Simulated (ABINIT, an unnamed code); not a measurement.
Planning a run of ABINIT 10.8.3.22 (patched build) on LiHF2 (C2/m). The input:

```
acell 3*1.0 Angstrom
rprim 
  2.547496000000 -1.534899000000 0.000000000000
  2.547496000000 1.534899000000 0.000000000000
  -2.526944000000 -0.000000000000 4.201520000000
ntypat 3
znucl 3 1 9
natom 4
typat 1 2 3 3
xred 
  0.000000000000 0.000000000000 0.000000000000
  0.000000000000 0.000000000000 0.500000000000
  0.209803000000 0.209803000000 0.750702000000
  0.790197000000 0.790197000000 0.249298000000
pp_dirpath "pseudos"
pseudos "Li.upf, H.upf, F.upf"
ecut 36
ngkpt 6 6 4
nshiftk 1
shiftk 0 0 0
kptopt 1
chksymbreak 0
iscf -2
irdden 1
istwfk *1
nband 34
nbdbuf 4
tolwfr 1e-09
nstep 60
prtvol 0
indata_prefix "in"
outdata_prefix "out"
tmpdata_prefix "tmp"
```

```sh
abinit run.abi > log
```

How long will it take on 1 MPI rank of Arm Neoverse V2, shared host, and how much memory?

It took 38 s; on shared hardware allow 19 s to 76 s. Peak host memory was 0.11 GiB.

[Paths, hosts, dates, memory and timing lines, banners, echoed tables and standing remarks are left out of the program output.]

[Logs are printed without paths, hosts, clocks, repeated set-up lines and the standing remarks that a program may print on its own settings, such as how far it seeks lower states.]

[Runs of the session that timed out or met a known fault of the program may be left out.]

[Hosts, paths, dates, database ids (printed as entryN), source tags and the programs' standing remarks are cut or masked in the printed files.]

[G0W0 gaps are taken among the corrected bands and points alone; a level outside them can change the order at an edge.]

[Where the unnamed code stands beside ABINIT at settings called matched, ABINIT's density can come from a denser mesh and the files from another edition; pairs whose starting gaps differed by over 0.03 eV were left out, so agreement reads better than it is.]
